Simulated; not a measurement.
# TaC: the spin part of the Knight shift

Aim: the contact shift that conduction electrons give to the nuclei of TaC, and how far it is converged.

Main program and level: unnamed code; DFT, PBE, plane-wave PAW, default files (PAW set soft_2), collinear spin, scalar-relativistic.

The database entry behind the starting cell differs from later determinations by our own check (0.1 to 0.3 % short, probably kX units), so it need not match the best structure at ambient conditions.

## 1. Starting point

It takes space group Fm-3m (No. 225, cubic). Conventional cell: a = 4.446 Å, b = 4.446 Å, c = 4.446 Å, α = 90.00°, β = 90.00°, γ = 90.00°. Ta has 6 C at 2.22 Å nearest. Nearest to C lie 6 Ta at 2.22 Å. Farther neighbours are not listed.

The cell is an entry of the Crystallography Open Database; it need not be the form that is stable at ambient conditions.

## 2. Applying a field to the spins

A field acting on the spins alone polarises the electrons at the Fermi level, and through exchange the cores. The spin density that this leaves at a nucleus gives the contact field (2μ₀/3) μB ρ_s, and its ratio to B is the isotropic contact shift K; the spin-dipolar anisotropy is not included. The field, 400 T, is far above laboratory fields so that the moment stands clear of numerical noise; it splits the spins by 46 meV, against a smearing of 100 meV. The net moment comes from states near the Fermi level, so the mesh must be dense.

input.yaml reads:

```yaml
crystal:
  lattice:
    - [0.0, 2.223, 2.223]
    - [2.223, 0.0, 2.223]
    - [2.223, 2.223, 0.0]
  atoms:
    - { symbol: Ta, position: [0.0, 0.0, 0.0] }
    - { symbol: C, position: [0.5, 0.5, 0.5] }
kpoints:
  mp_grid: { grid: [21, 21, 21] }
scf:
  lower_state_search: "off"
  occupations: { method: fermi_dirac, width: 0.1 }
  convergence: { dr2_threshold: 1.0e-10 }
hamiltonian:
  xc: pbe
output:
  efg: { contact_densities: true, quadrupole_moments_barn: { Ta: 3.17 } }
  forces: false
  dos: { de: 0.02 }
  write_density: true
  write_potential: true
  elf: true
  volumetric_format: npy
magnetization:
  spin_polarized: true
  magnetic_field: 400
```

Started as:

```
> dft run input.yaml --threads 4 --pin off --max-ram 8192MiB --backend cpu --events-out ev --progress --plain --runs-dir out
```

Numbers of over 12 decimals in the logs are rounded to 6 here.

What it wrote:

```text
[a pick of lines, long numbers rounded; other set-up, energy and force rows are left out]
Functional definition: PBE
Basis set: ecut = 420 eV, 411 PW (Γ)
Symmetry: 48 space group operations
k-points: 286 of 9261
SCF iter   1: F=—  HF=-10185.314473 eV  |F-HF|=—  |Δ(HF+E_count)|=         —  Δρ=5.67e-2 (↑5.67e-2 ↓5.67e-2)  dr2=3.87e0  dr2_m=2.63e-5  M=0.014 μB ∫|m|=0.014 μB  β_m=1.00  ethr=3.10e-3  ⟨swp⟩=5.6  Hψ=39042  notcnv=0
preconditioner: auto → none  [metal: Δε(μ)=0.019 eV  Ē_g=12.105 eV  σ=0.100 eV  W_gap=0.05  n_scr=8 (ndim 8)  ℏωp=23.8 eV  f_vac=0.000  D(μ)=0.59/eV (n_scr^D=0)  sad-step TF]
SCF iter   2: F=—  HF=-10184.644338 eV  |F-HF|=—  |Δ(HF+E_count)|=   6.70e-1  Δρ=3.18e-2 (↑3.18e-2 ↓3.18e-2)  dr2=1.19e0  dr2_m=8.21e-7  M=0.016 μB ∫|m|=0.016 μB  β_m=1.00  ethr=3.10e-3  ⟨swp⟩=2.0  Hψ=15417  notcnv=0  defer=307
SCF iter   3: F=—  HF=-10183.714616 eV  |F-HF|=—  |Δ(HF+E_count)|=   9.30e-1  Δρ=2.74e-2 (↑2.43e-2 ↓2.74e-2)  dr2=4.20e-2  dr2_m=1.16e-1  M=0.922 μB ∫|m|=0.922 μB  ethr=3.10e-3  ⟨swp⟩=2.5  Hψ=13404  notcnv=0  defer=307
SCF iter   4: F=—  HF=-10184.295969 eV  |F-HF|=—  |Δ(HF+E_count)|=         —  Δρ=2.37e-2 (↑2.37e-2 ↓2.04e-2)  dr2=3.00e-2  dr2_m=8.15e-2  M=0.164 μB ∫|m|=0.164 μB  β_m=0.30  ethr=2.47e-4  ⟨swp⟩=2.7  Hψ=17169  notcnv=0  defer=267
SCF iter   5: F=—  HF=-10184.335198 eV  |F-HF|=—  |Δ(HF+E_count)|=   3.92e-2  Δρ=1.73e-2 (↑1.73e-2 ↓1.51e-2)  dr2=1.38e-2  dr2_m=4.52e-2  M=0.130 μB ∫|m|=0.130 μB  β_m=0.30  ethr=1.77e-4  ⟨swp⟩=1.0  Hψ=7724  notcnv=0  defer=267
SCF iter   6: F=—  HF=-10184.359374 eV  |F-HF|=—  |Δ(HF+E_count)|=   2.42e-2  Δρ=1.12e-2 (↑1.12e-2 ↓1.11e-2)  dr2=1.72e-4  dr2_m=2.48e-2  M=0.104 μB ∫|m|=0.104 μB  β_m=0.30  ethr=8.09e-5  ⟨swp⟩=1.0  Hψ=7716  notcnv=0  defer=267
SCF iter   7: F=—  HF=-10184.371072 eV  |F-HF|=—  |Δ(HF+E_count)|=   1.17e-2  Δρ=8.33e-3 (↑8.24e-3 ↓8.33e-3)  dr2=1.05e-5  dr2_m=1.38e-2  M=0.084 μB ∫|m|=0.084 μB  β_m=0.30  ethr=1.01e-6  ⟨swp⟩=2.0  Hψ=12365  notcnv=0  defer=267
SCF iter   8: F=—  HF=-10184.377690 eV  |F-HF|=—  |Δ(HF+E_count)|=   6.62e-3  Δρ=6.22e-3 (↑6.20e-3 ↓6.22e-3)  dr2=1.52e-6  dr2_m=7.77e-3  M=0.068 μB ∫|m|=0.068 μB  β_m=0.30  ethr=6.17e-8  ⟨swp⟩=2.1  Hψ=13221  notcnv=0  defer=267
SCF iter   9: F=—  HF=-10184.386658 eV  |F-HF|=—  |Δ(HF+E_count)|=         —  Δρ=4.05e-4 (↑4.05e-4 ↓4.01e-4)  dr2=7.06e-7  dr2_m=3.21e-5  M=0.015 μB ∫|m|=0.015 μB  β_m=0.30  ethr=8.92e-9  ⟨swp⟩=6.8  Hψ=43686  notcnv=0  defer=10
SCF iter  10: F=—  HF=-10184.386674 eV  |F-HF|=—  |Δ(HF+E_count)|=   1.61e-5  Δρ=3.04e-4 (↑3.04e-4 ↓3.01e-4)  dr2=3.00e-7  dr2_m=1.82e-5  M=0.016 μB ∫|m|=0.016 μB  β_m=0.65  ethr=4.15e-9  ⟨swp⟩=2.0  Hψ=16881  notcnv=0  defer=10
SCF iter  11: F=—  HF=-10184.386696 eV  |F-HF|=—  |Δ(HF+E_count)|=   2.26e-5  Δρ=4.55e-5 (↑2.77e-5 ↓4.55e-5)  dr2=1.32e-6  dr2_m=5.68e-8  M=0.018 μB ∫|m|=0.018 μB  β_m=0.51  ethr=1.76e-9  ⟨swp⟩=2.4  Hψ=14275  notcnv=0  defer=10
SCF iter  12: F=—  HF=-10184.386696 eV  |F-HF|=—  |Δ(HF+E_count)|=   2.91e-7  Δρ=1.51e-5 (↑1.45e-5 ↓1.51e-5)  dr2=5.24e-9  dr2_m=4.12e-8  M=0.018 μB ∫|m|=0.018 μB  β_m=0.73  ethr=1.76e-9  ⟨swp⟩=2.3  Hψ=11489  notcnv=0  defer=10
SCF iter  13: F=—  HF=-10184.386696 eV  |F-HF|=—  |Δ(HF+E_count)|=   7.02e-8  Δρ=6.93e-6 (↑6.13e-6 ↓6.93e-6)  dr2=3.04e-10  dr2_m=8.43e-9  M=0.018 μB ∫|m|=0.018 μB  β_m=0.86  ethr=3.08e-11  ⟨swp⟩=2.0  Hψ=12925  notcnv=0  defer=10
SCF iter  14: F=—  HF=-10184.386696 eV  |F-HF|=—  |Δ(HF+E_count)|=   1.63e-8  Δρ=1.15e-6 (↑1.15e-6 ↓1.09e-6)  dr2=4.25e-11  dr2_m=2.43e-10  M=0.018 μB ∫|m|=0.018 μB  β_m=0.93  ethr=1.00e-12  ⟨swp⟩=4.8  Hψ=23945  notcnv=0
SCF iter  15: F=-10184.386696 eV  HF=-10184.386696 eV  |F-HF|=1.82e-11  |Δ(HF+E_count)|=  2.69e-10  Δρ=2.22e-7 (↑2.22e-7 ↓1.83e-7)  dr2=1.61e-11  dr2_m=4.49e-12  M=0.018 μB ∫|m|=0.018 μB  β_m=0.87  ethr=1.00e-12  ⟨swp⟩=3.0  Hψ=17067  notcnv=0
SCF iter  16: F=-10184.386696 eV  HF=-10184.386696 eV  |F-HF|=0.00e0  |Δ(HF+E_count)|=  7.28e-12  Δρ=2.32e-8 (↑1.75e-8 ↓2.32e-8)  dr2=4.19e-14  dr2_m=7.34e-14  M=0.018 μB ∫|m|=0.018 μB  ethr=1.00e-12  ⟨swp⟩=1.0  Hψ=19054  notcnv=0
SCF converged after 16 iterations
Magnetization: 0.0183 μB (8.5091 up, 8.4909 down)
Absolute magnetization: 0.0183 μB (∫|ρ↑−ρ↓|, with the PAW one-centre terms)
Per-site moments (μB) at R_I (Å): [(0.00650245, 0.9169875), (0.00368645, 0.9169875)]
Free energy (F): -10184.386696 eV
Fermi energy:    20.161232 eV
--- PAW observables at the nuclei: V_zz in 10²¹ V/m², potentials from the cell's mean, atoms counted from 1 ---
  atom   1  Ta V_zz =    -0.000000   η = 0.0000   by run symmetry: forbidden   C_q = -0.0000 MHz
            electrostatic potential = -14500.613067 V   contact ρ = 8154446.828100 e/Å³   contact ρ_s (e/Å³): all electrons +0.043377, valence +0.051161
  atom   2  C  V_zz =    -0.000000   η = 0.0000   by run symmetry: forbidden
            electrostatic potential = -431.043949 V   contact ρ = 868.452293 e/Å³   contact ρ_s (e/Å³): all electrons +0.003402, valence +0.005993
--- Band table (eV; the first three rows and the last of 572) ---
  k-point 0 ↑: bands = ["-48.5953", "-14.8660", "-14.8660", "-14.8660", "5.2877", "18.7886", "18.7886", "18.7886", "19.6343", "19.6343", "19.6343", "20.8047", "20.8047", "26.7392"]
  k-point 1 ↑: bands = ["-48.5943", "-14.8834", "-14.8677", "-14.8677", "5.3522", "18.3924", "18.6632", "18.6632", "19.3383", "19.3383", "19.8906", "21.3544", "21.3544", "26.8673"]
  k-point 2 ↑: bands = ["-48.5912", "-14.9336", "-14.8727", "-14.8727", "5.5426", "17.6575", "18.0930", "18.0930", "19.3202", "19.3202", "20.2416", "22.3230", "22.3230", "27.2212"]
  k-point 285 ↓: bands = ["-48.4805", "-15.2874", "-15.2527", "-15.0745", "8.3368", "14.7270", "15.1614", "15.2877", "21.5791", "22.0069", "24.3490", "25.2789", "26.6887", "32.7566"]
```

The job ended after 6.8 s (4 threads of Arm Neoverse V1, shared host; peak memory 0.45 GiB; 24 s of CPU time).

The moment is 0.0183 μB a cell, a spin susceptibility of 12.8 × 10⁻⁶ emu per mole of atoms. With 7.769 T for 1 e/Å³:

| site | nucleus | contact shift (ppm) | from valence states | rest (mostly cores) |
| --- | --- | --- | --- | --- |
| Ta | 181Ta | 843 | 994 | -151 |
| C | 13C | 66 | 116 | -50 |

The split depends on the files: semicore shells that they treat as valence count in the first part.

## 3. Is the response linear?

The shift is a ratio that holds only while the moment grows in step with the field, so the field is doubled.

input.yaml, as its differences from that of step 2:

```diff
@@ -19,9 +19,4 @@
   forces: false
-  dos: { de: 0.02 }
-  write_density: true
-  write_potential: true
-  elf: true
-  volumetric_format: npy
 magnetization:
   spin_polarized: true
-  magnetic_field: 400
+  magnetic_field: 800
```

What it wrote:

```text
[a pick of lines, long numbers rounded; other set-up, energy and force rows are left out]
[...]
Basis set: ecut = 420 eV, 411 PW (Γ)
Symmetry: 48 space group operations
k-points: 286 of 9261
[...]
SCF converged after 17 iterations
Magnetization: 0.0365 μB (8.5182 up, 8.4818 down)
Absolute magnetization: 0.0365 μB (∫|ρ↑−ρ↓|, with the PAW one-centre terms)
Per-site moments (μB) at R_I (Å): [(0.012983, 0.9169875), (0.00733564, 0.9169875)]
Free energy (F): -10184.387331 eV
Fermi energy:    20.161482 eV
[...]
atom   1  Ta V_zz =    -0.000000   η = 0.0000   by run symmetry: forbidden   C_q = -0.0000 MHz
[...]
atom   2  C  V_zz =    +0.000000   η = 0.0000   by run symmetry: forbidden
[...]
```

Run time: 6.3 s. Hardware: 4 threads; peak memory 0.45 GiB; 22 s of CPU time.

The moment goes from 0.0183 to 0.0365 μB, a factor of 1.99, and the shift of Ta from 843 to 832 ppm. The response is linear on all sites, to 3 % of the larger of shift and valence part or 3 ppm; the largest move is -10 ppm, on Ta.

## 4. Other settings

Each row names what differs in the settings from the first run, the PAW files staying the same unless named (PBE, default files (PAW set soft_2), mesh 21×21×21, fermi dirac smearing of 0.1 eV, cutoff 420 eV, 400 T). Shifts in ppm; times on 4 threads of Arm Neoverse V1, shared host.

| run | time | χ_s (10⁻⁶ emu/mol) | Ta | C |
| --- | --- | --- | --- | --- |
| first run | 6.8 s | 12.8 | 843 | 66 |
| fermi dirac 0.15 eV | 6.1 s | 12.3 | 664 | 62 |
| mesh 15×15×15 | 3.2 s | 15.4 | 811 | 83 |
| mesh 11×11×11 | 2.3 s | 12.3 | 1650 | 99 |
| mesh 26×26×26 | 9.8 s | 12.1 | 502 | 59 |

## 5. Summary of results

- 181Ta contact shift: 843 ppm
- 13C contact shift: 66 ppm
- spin susceptibility: 12.8 × 10⁻⁶ emu per mole of atoms

In words: The spin part of the Knight shift is 843 ppm on Ta and 66 ppm on C in the first run. For its size, with shifts under 60 ppm counted as 60, Ta moves most with the settings. Widening the smearing to 0.15 eV changes the shift of Ta by -21 %. The finer mesh 26×26×26 changes the shift of Ta by -40 %; at least one site moves by over 5 %, so the first run is not converged in the mesh. Over the rows of this table on the first cell the shift spans 502 to 1650 ppm on Ta and 59 to 99 ppm on C. 2 further runs of this session (failed, refused or on trial settings) are not shown. The orbital shift is left out; on d- and f-block metals such as Ta it can be large. Spin-orbit coupling is missing.

[Logs are printed without paths, hosts, clocks, repeated set-up lines and the standing remarks that a program may print on its own settings, such as how far it seeks lower states.]

[Hosts, paths, dates, database ids (printed as entryN), source tags and the programs' standing remarks are cut or masked in the printed files.]
